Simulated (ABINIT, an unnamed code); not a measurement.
# AlHO2 (Pnnm): changed settings of a GW run in ABINIT

A base run on AlHO2 (Pnnm), then changed inputs.

Main program and level: ABINIT 10.8.3; LDA and many-body steps on it, plane waves.

### Step 1. The starting structure

Symmetry: Pnnm, No. 58, orthorhombic system. The conventional cell has a = 4.186 Å, b = 4.734 Å, c = 2.863 Å, α = 90.00°, β = 90.00°, γ = 90.00°. Nearest to Al lie 6 O at 1.93 to 1.96 Å. Nearest to H lie 2 O at 1.21 Å. Nearest to O lie 1 H at 1.21 Å and 3 Al at 1.93 to 1.96 Å. Farther neighbours and most contacts between anions are not listed.

Structure file:

```cif
data_structure
_symmetry_space_group_name_H-M 'Pnnm'
_symmetry_Int_Tables_number 58
_cell_length_a 4.1862
_cell_length_b 4.7342
_cell_length_c 2.8627
_cell_angle_alpha 90.000
_cell_angle_beta 90.000
_cell_angle_gamma 90.000
_cell_volume 56.74
loop_
_atom_site_label
_atom_site_type_symbol
_atom_site_symmetry_multiplicity
_atom_site_Wyckoff_symbol
_atom_site_fract_x
_atom_site_fract_y
_atom_site_fract_z
_atom_site_occupancy
Al1 Al 2 a 0.50000 0.50000 0.50000 1
H1 H 2 c 0.50000 0.00000 0.50000 1
O1 O 4 g 0.73908 0.14517 0.50000 1
```

The cell and positions are those that the Materials Project relaxed with its own functionals (PBE, PBE+U or r2SCAN), kept fixed.

### Step 2. Screening, 2×2×4 mesh, 53 bands, screening to 114.3 eV

This step: ABINIT 10.8.3; RPA screening on LDA, plane waves, norm-conserving pseudopotentials.

The RPA dielectric matrix is built and inverted for each q.

Input file run.abi:

```
acell 3*1.0 Angstrom
rprim 
  4.186247000000 0.000000000000 0.000000000000
  0.000000000000 4.734166000000 0.000000000000
  0.000000000000 0.000000000000 2.862746000000
ntypat 3
znucl 13 1 8
natom 8
typat 1 1 2 2 3 3 3 3
xred 
  0.500000000000 0.500000000000 0.500000000000
  0.000000000000 -0.000000000000 0.000000000000
  0.500000000000 -0.000000000000 0.500000000000
  0.000000000000 0.500000000000 0.000000000000
  0.739083000000 0.145168000000 0.500000000000
  0.260917000000 0.854832000000 0.500000000000
  0.760917000000 0.645168000000 0.000000000000
  0.239083000000 0.354832000000 0.000000000000
pp_dirpath "pseudos"
pseudos "Al.upf, H.upf, O.upf"
ecut 36
ngkpt 2 2 4
nshiftk 1
shiftk 0 0 0
kptopt 1
chksymbreak 0
istwfk *1
occopt 1
irdwfk 1
optdriver 3
nband 53
ecuteps 4.2
inclvkb 2
awtr 1
symchi 1
indata_prefix "in"
outdata_prefix "out"
tmpdata_prefix "tmp"
```

On the command line:

```sh
$ OMP_NUM_THREADS=1 mpirun -n 4 abinit run.abi > log
```

What it wrote:

```text
.Version 10.8.3 of ABINIT. v10.8.2 released Aug 2026.

 Symmetries : space group Pn n m (# 58); Bravais oP (primitive ortho.)
[... echo of the input left out ...]
== DATASET  1 ==================================================================
-   mpi_nproc: 4, omp_nthreads: 1 (-1 if OMP is not activated)

--- !DatasetInfo
iteration_state: {dtset: 1, }
dimensions: {natom: 8, nkpt: 12, mband: 53, nsppol: 1, nspinor: 1, nspden: 1, mpw: 3976, }
cutoff_energies: {ecut:  36.0, pawecutdg:  -1.0, }
electrons: {nelect:   3.20000000E+01, charge:   0.00000000E+00, occopt:   1.00000000E+00, tsmear:   1.00000000E-02, }

 SCREENING: Calculation of the susceptibility and dielectric matrices

 Based on a program developped by R.W. Godby, V. Olevano, G. Onida, and L. Reining.
 Incorporated in ABINIT by V. Olevano, G.-M. Rignanese, and M. Torrent.
.Using double precision arithmetic ; gwpc =  8

[... cell and pseudopotentials left out ...]
--------------------------------------------------------------------------------

 ==== K-mesh for the wavefunctions ====
 Number of points in the irreducible wedge :    12
[... list of points left out ...]
 Together with  8 symmetry operations and time-reversal symmetry
 yields    16 points in the full Brillouin Zone.

 ==== Q-mesh for the screening function ====
 Number of points in the irreducible wedge :    12
[... list of points left out ...]
 Together with  8 symmetry operations and time-reversal symmetry
 yields    16 points in the full Brillouin Zone.

 setmesh: FFT mesh size selected  =    30x   36x   20
          total number of points  =        21600

 vcoul_init : cutoff-mode = AUXILIARY_FUNCTION
 q-points for optical limit:   1
     1)      0.000010    0.000020    0.000030

- screening: taking advantage of time-reversal symmetry
- Maximum band index for partially occupied states nbvw = 16
- Remaining bands to be divided among processors   nbcw = 37
- Number of bands treated by each node ~9

 Number of electrons calculated from density =   32.0000; Expected =   32.0000
 average of density, n =  0.083580
 r_s =    1.4188
 omega_plasma =   27.8873 [eV]

 calculating chi0 at frequencies [eV] :
  1    0.000000E+00    0.000000E+00
  2    0.000000E+00    2.788732E+01

--------------------------------------------------------------------------------
  q-point number  1        q = ( 0.000000, 0.000000, 0.000000) [r.l.u.]
--------------------------------------------------------------------------------
[... chi0 elements left out ...]
 For q-point:  0.000010 0.000020 0.000030
  dielectric constant =   3.0618
  dielectric constant without local fields =   3.2675

  Average fulfillment of the sum rule on Im[epsilon] for q-point    1 :     39.00  [%]
[... wings left out ...]
  q-point number  2        q = ( 0.500000, 0.000000, 0.000000) [r.l.u.]
--------------------------------------------------------------------------------
[... chi0 elements left out ...]
  Average fulfillment of the sum rule on Im[epsilon] for q-point    2 :     51.30  [%]

 [... 10 further q-points ...]
```

Elapsed: 13 s, on 4 MPI ranks of Arm Neoverse V2, shared host; peak memory 0.91 GiB.

This step gave:

```yaml
eps_infinity_with_local_fields_on_this_mesh_along_the_program_s_q_direction: 3.062
the_same_without_local_fields: 3.268
plasma_frequency: 27.89 eV
plane_waves_in_the_screening_matrix: 163
```

Local fields lower ε∞ by 6 %. On a Γ-centred mesh this coarse the value itself is usually too large, while a short band sum pulls it down.

### Step 3. Base

The self-energy is evaluated for the states that the input lists, and the levels follow from it, in one-shot runs by the linearised quasiparticle equation.

This step: G0W0 on LDA, plane waves, norm-conserving pseudopotentials.

Changes to run.abi since step 2:

```diff
@@ -29,8 +29,15 @@
 irdwfk 1
-optdriver 3
+optdriver 4
 nband 53
+gwcalctyp 0
+ecutsigx 36
+symsigma 1
+nkptgw 1
+kptgw 
+  0.0000000000 0.0000000000 0.0000000000
+bdgw 
+  15 18
 ecuteps 4.2
-inclvkb 2
-awtr 1
-symchi 1
+irdscr 1
+ppmodel 1
 indata_prefix "in"
```

What it wrote:

```text
.Version 10.8.3 of ABINIT. v10.8.2 released Aug 2026.

 Symmetries : space group Pn n m (# 58); Bravais oP (primitive ortho.)
[... echo of the input left out ...]
== DATASET  1 ==================================================================
-   mpi_nproc: 4, omp_nthreads: 1 (-1 if OMP is not activated)

--- !DatasetInfo
iteration_state: {dtset: 1, }
dimensions: {natom: 8, nkpt: 12, mband: 53, nsppol: 1, nspinor: 1, nspden: 1, mpw: 3976, }
cutoff_energies: {ecut:  36.0, pawecutdg:  -1.0, }
electrons: {nelect:   3.20000000E+01, charge:   0.00000000E+00, occopt:   1.00000000E+00, tsmear:   1.00000000E-02, }

 SIGMA: Calculation of the GW corrections

 Based on a program developped by R.W. Godby, V. Olevano, G. Onida, and L. Reining.
 Incorporated in ABINIT by V. Olevano, G.-M. Rignanese, and M. Torrent.
.Using double precision arithmetic ; gwpc =  8

[... cell and pseudopotentials left out ...]
--------------------------------------------------------------------------------

 ==== K-mesh for the wavefunctions ====
 Number of points in the irreducible wedge :    12
[... list of points left out ...]
 Together with  8 symmetry operations and time-reversal symmetry
 yields    16 points in the full Brillouin Zone.

 ==== Q-mesh for screening function ====
 Number of points in the irreducible wedge :    12
[... list of points left out ...]
 Together with  8 symmetry operations and time-reversal symmetry
 yields    16 points in the full Brillouin Zone.

 vcoul_init : cutoff-mode = AUXILIARY_FUNCTION
 q-points for optical limit:   1
     1)      0.000010    0.000020    0.000030
 setmesh: FFT mesh size selected  =    48x   54x   32
          total number of points  =        82944

 Number of electrons calculated from density =   32.0000; Expected =   32.0000
 average of density, n =  0.083580
 r_s =    1.4188
 omega_plasma =   27.8873 [eV]

 === KS Band Gaps ===
  >>>> For spin  1
   Minimum direct gap =   5.9000 [eV], located at k-point      :   0.0000  0.0000  0.0000
   Fundamental gap    =   5.9000 [eV], Top of valence bands at :   0.0000  0.0000  0.0000
                                       Bottom of conduction at :   0.0000  0.0000  0.0000
 SIGMA fundamental parameters:
 PLASMON POLE MODEL  1
 number of plane-waves for SigmaX                 3947
 number of plane-waves for SigmaC and W            163
 number of plane-waves for wavefunctions          3947
 number of bands                                    53
 number of independent spin polarizations            1
 number of spinorial components                      1
 number of k-points in IBZ                          12
 number of q-points in IBZ                          12
 number of symmetry operations                       8
 number of k-points in BZ                           16
 number of q-points in BZ                           16
 number of frequencies for dSigma/dE                 9
 frequency step for dSigma/dE [eV]                0.25
 number of omega for Sigma on real axis              0
 max omega for Sigma on real axis  [eV]           0.00
 zcut for avoiding poles [eV]                     0.10

 EPSILON^-1 parameters (SCR file):
 dimension of the eps^-1 matrix on file            163
 dimension of the eps^-1 matrix used               163
 number of plane-waves for wavefunctions          3947
 number of bands                                    53
 number of q-points in IBZ                          12
 number of frequencies                               2
 number of real frequencies                          1
 number of imag frequencies                          1

 matrix elements of self-energy operator (all in [eV])

 Perturbative Calculation

--- !SelfEnergy_ee
iteration_state: {dtset: 1, }
kpoint     : [   0.000,    0.000,    0.000, ]
spin       : 1
KS_gap     :    5.900
QP_gap     :    8.306
Delta_QP_KS:    2.406
data: !SigmaeeData |
     Band     E0 <VxcDFT>   SigX SigC(E0)      Z dSigC/dE  Sig(E)    E-E0       E
       15   4.397 -20.446 -25.821   4.590   0.818  -0.222 -21.088  -0.643   3.755
       16   4.444 -20.694 -25.955   4.513   0.819  -0.220 -21.307  -0.613   3.831
       17  10.344 -14.137  -8.926  -3.112   0.855  -0.170 -12.343   1.794  12.138
       18  13.181 -10.275  -4.623  -3.403   0.871  -0.148  -8.315   1.960  15.141

== END DATASET(S) ==============================================================
================================================================================

 -outvars: echo values of variables after computation  --------
           etotal      0.0000000000E+00
            nband          53
             nkpt          12
          spgroup          58
 [... the other variables as echoed above ...]

 Calculation completed.
```

It took 3.2 s on 4 MPI ranks; peak memory 0.59 GiB.

This step gave:

```yaml
g0w0_gap_on_the_points_computed: 8.307 eV
starting_gap_on_the_mesh: 5.900 eV
k_of_the_valence_top: 0, 0, 0
k_of_the_conduction_bottom: 0, 0, 0
z_at_the_valence_top: 0.819
z_at_the_conduction_bottom: 0.855
least_direct_g0w0_gap_on_the_computed_points: 8.307 eV
```

The gap on the mesh goes from 5.90 eV to 8.31 eV, a correction of +2.41 eV.

### Step 4. Smaller part of the screening matrix

Changes to run.abi since step 3:

```diff
@@ -39,3 +39,3 @@
   15 18
-ecuteps 4.2
+ecuteps 2.1
 irdscr 1
```

What it wrote:

```text
.Version 10.8.3 of ABINIT. v10.8.2 released Aug 2026.

 Symmetries : space group Pn n m (# 58); Bravais oP (primitive ortho.)
[... echo of the input left out ...]
== DATASET  1 ==================================================================
-   mpi_nproc: 4, omp_nthreads: 1 (-1 if OMP is not activated)

--- !DatasetInfo
iteration_state: {dtset: 1, }
dimensions: {natom: 8, nkpt: 12, mband: 53, nsppol: 1, nspinor: 1, nspden: 1, mpw: 3976, }
cutoff_energies: {ecut:  36.0, pawecutdg:  -1.0, }
electrons: {nelect:   3.20000000E+01, charge:   0.00000000E+00, occopt:   1.00000000E+00, tsmear:   1.00000000E-02, }

 SIGMA: Calculation of the GW corrections

 Based on a program developped by R.W. Godby, V. Olevano, G. Onida, and L. Reining.
 Incorporated in ABINIT by V. Olevano, G.-M. Rignanese, and M. Torrent.
.Using double precision arithmetic ; gwpc =  8

[... cell and pseudopotentials left out ...]
--------------------------------------------------------------------------------

 ==== K-mesh for the wavefunctions ====
 Number of points in the irreducible wedge :    12
[... list of points left out ...]
 Together with  8 symmetry operations and time-reversal symmetry
 yields    16 points in the full Brillouin Zone.

 ==== Q-mesh for screening function ====
 Number of points in the irreducible wedge :    12
[... list of points left out ...]
 Together with  8 symmetry operations and time-reversal symmetry
 yields    16 points in the full Brillouin Zone.

 vcoul_init : cutoff-mode = AUXILIARY_FUNCTION
 q-points for optical limit:   1
     1)      0.000010    0.000020    0.000030
 setmesh: FFT mesh size selected  =    48x   54x   32
          total number of points  =        82944

 Number of electrons calculated from density =   32.0000; Expected =   32.0000
[...]
number of k-points in IBZ                          12
 number of q-points in IBZ                          12
 number of symmetry operations                       8
 number of k-points in BZ                           16
 number of q-points in BZ                           16
 number of frequencies for dSigma/dE                 9
 frequency step for dSigma/dE [eV]                0.25
 number of omega for Sigma on real axis              0
 max omega for Sigma on real axis  [eV]           0.00
 zcut for avoiding poles [eV]                     0.10

 EPSILON^-1 parameters (SCR file):
 dimension of the eps^-1 matrix on file            163
 dimension of the eps^-1 matrix used                55
 number of plane-waves for wavefunctions          3947
 number of bands                                    53
 number of q-points in IBZ                          12
 number of frequencies                               2
 number of real frequencies                          1
 number of imag frequencies                          1

 matrix elements of self-energy operator (all in [eV])

 Perturbative Calculation

--- !SelfEnergy_ee
iteration_state: {dtset: 1, }
kpoint     : [   0.000,    0.000,    0.000, ]
spin       : 1
KS_gap     :    5.900
QP_gap     :    8.426
Delta_QP_KS:    2.526
data: !SigmaeeData |
     Band     E0 <VxcDFT>   SigX SigC(E0)      Z dSigC/dE  Sig(E)    E-E0       E
       15   4.397 -20.446 -25.821   4.154   0.838  -0.193 -21.470  -1.024   3.373
       16   4.444 -20.694 -25.955   4.152   0.839  -0.192 -21.625  -0.930   3.513
       17  10.344 -14.137  -8.926  -3.365   0.865  -0.157 -12.541   1.595  11.939
       18  13.181 -10.275  -4.623  -3.400   0.874  -0.145  -8.307   1.968  15.149

== END DATASET(S) ==============================================================
================================================================================

 -outvars: echo values of variables after computation  --------
           etotal      0.0000000000E+00
            nband          53
             nkpt          12
          spgroup          58
 [... the other variables as echoed above ...]

 Calculation completed.
```

It took 2.6 s on 4 MPI ranks; peak memory 0.16 GiB.

Numbers from this step:

```
G0W0 gap on the points computed              : 8.426 eV
starting gap on the mesh                     : 5.900 eV
k of the valence top                         : 0, 0, 0
k of the conduction bottom                   : 0, 0, 0
Z at the valence top                         : 0.839
Z at the conduction bottom                   : 0.865
least direct G0W0 gap on the computed points : 8.426 eV
```

### Step 5. A keyword of another program

Changes to run.abi since step 4:

```diff
@@ -39,5 +39,6 @@
   15 18
-ecuteps 2.1
+ecuteps 4.2
 irdscr 1
 ppmodel 1
+ENCUTGW 100
 indata_prefix "in"
```

What it wrote:

```text
.Version 10.8.3 of ABINIT. v10.8.2 released Aug 2026.

 Symmetries : space group Pn n m (# 58); Bravais oP (primitive ortho.)
================================================================================
 Values of the parameters that define the memory need of the present run
     intxc =       0    ionmov =       0      iscf =       7    lmnmax =       6
     lnmax =       6     mgfft =      50  mpssoang =       3    mqgrid =    3001
     natom =       8  nloc_mem =       1    nspden =       1   nspinor =       1
    nsppol =       1      nsym =       8    n1xccc =    2501    ntypat =       3
    occopt =       1   xclevel =       1
-    mband =          53        mffmem =           1         mkmem =           3
       mpw =        3976          nfft =       67500          nkpt =          12
================================================================================
  Rough estimation (10% accuracy) of disk space for files :
================================================================================

--------------------------------------------------------------------------------
------------- Echo of variables that govern the present computation ------------
--------------------------------------------------------------------------------
 -outvars: echo values of preprocessed input variables --------
            acell      1.8897261259E+00  1.8897261259E+00  1.8897261259E+00 Bohr

             bdgw          15      18
      chksymbreak           0
             ecut      3.60000000E+01 Hartree
          ecuteps      4.20000000E+00 Hartree
         ecutsigx      3.60000000E+01 Hartree
          ecutwfn      3.60000000E+01 Hartree
-          fftalg         312
           irdscr           1
           irdwfk           1

              ixc       -1012
[...]
2.000000  2.000000  2.000000  2.000000  2.000000  2.000000
                       2.000000  2.000000  2.000000  2.000000  0.000000  0.000000
                       0.000000  0.000000  0.000000  0.000000  0.000000  0.000000
                       0.000000  0.000000  0.000000  0.000000  0.000000  0.000000
                       0.000000  0.000000  0.000000  0.000000  0.000000  0.000000
                       0.000000  0.000000  0.000000  0.000000  0.000000  0.000000
                       0.000000  0.000000  0.000000  0.000000  0.000000  0.000000
                       0.000000  0.000000  0.000000  0.000000  0.000000
        optdriver           4
            rprim      4.1862470000E+00  0.0000000000E+00  0.0000000000E+00
[...]
spgroup          58

             xred      5.0000000000E-01  5.0000000000E-01  5.0000000000E-01
[...]
7.6091700000E-01  6.4516800000E-01  0.0000000000E+00
                       2.3908300000E-01  3.5483200000E-01  0.0000000000E+00
            znucl       13.00000    1.00000    8.00000

================================================================================

 chkinp: Checking input parameters for consistency.

--- !ERROR
message: |
    Found token: `ENCUTGW` in the input file.
    This name is not one of the registered input variable names (see
    Action: check your input file. Perhaps you mistyped the input variable,
    or specified "img", although this was not permitted for this input variable.

--- !ERROR
message: |
    Found token: `ENCUTGW` in the input file.
    This name is not one of the registered input variable names (see
    Action: check your input file. Perhaps you mistyped the input variable,
    or specified "img", although this was not permitted for this input variable.

--- from the log ---
Found token: `ENCUTGW` in the input file.
    This name is not one of the registered input variable names (see
    Action: check your input file. Perhaps you mistyped the input variable,
    or specified "img", although this was not permitted for this input variable.
```

Wall time 0.74 s (4 MPI ranks); peak memory 0.05 GiB.

The run stopped with an error after 0.74 s.

The program's words: Found token: `ENCUTGW` in the input file. This name is not one of the registered input variable names (see Action: check your input file. Perhaps you mistyped the input variable, or specified "img", although this was not permitted for this input variable.

The fault put into this input: a keyword of another program.

### Step 6. The runs together

Times are wall times on 4 MPI ranks of Arm Neoverse V2, shared host, good to a factor of about two. A run's time includes the screening step that it read.

| run | mesh | bands | screening cutoff (eV) | DFT gap (eV) | gap on the mesh (eV) | direct (eV) | ε∞ used | time |
| --- | --- | --- | --- | --- | --- | --- | --- | --- |
| base | 2×2×4 | 53 | 114.3 | 5.900 | 8.307 | 8.307 | 3.06 | 17 s |
| smaller part of the screening matrix | 2×2×4 | 53 | 57.1 | 5.900 | 8.426 | 8.426 | 3.06 | 16 s |

### Step 7. Results

| Quantity | Value |
| --- | --- |
| base | 8.307 eV |
| smaller part of the screening matrix | 8.426 eV |
| known limits | not at the basis limit; coarse k mesh |

What this shows: Smaller part of the screening matrix: +0.119 eV against base (keys changed: ecuteps). Bands and cutoff are finite, so the gap is not at the basis limit. The miss can reach some tenths of an eV and take either sign; the mesh is an error of its own. In the G0W0 runs levels were corrected at 1 k point alone, so a gap called «on the mesh» is the least over those, and an edge elsewhere would be missed. The 2×2×4 mesh is coarse for this cell, which bears on the long-range parts of exchange and screening.

[Paths, hosts, dates, memory and timing lines, banners, echoed tables and standing remarks are left out of the program output.]

[Logs are printed without paths, hosts, clocks, repeated set-up lines and the standing remarks that a program may print on its own settings, such as how far it seeks lower states.]

[Runs of the session that timed out or met a known fault of the program may be left out.]

[Hosts, paths, dates, database ids (printed as entryN), source tags and the programs' standing remarks are cut or masked in the printed files.]

[G0W0 gaps are taken among the corrected bands and points alone; a level outside them can change the order at an edge.]

[Where the unnamed code stands beside ABINIT at settings called matched, ABINIT's density can come from a denser mesh and the files from another edition; pairs whose starting gaps differed by over 0.03 eV were left out, so agreement reads better than it is.]
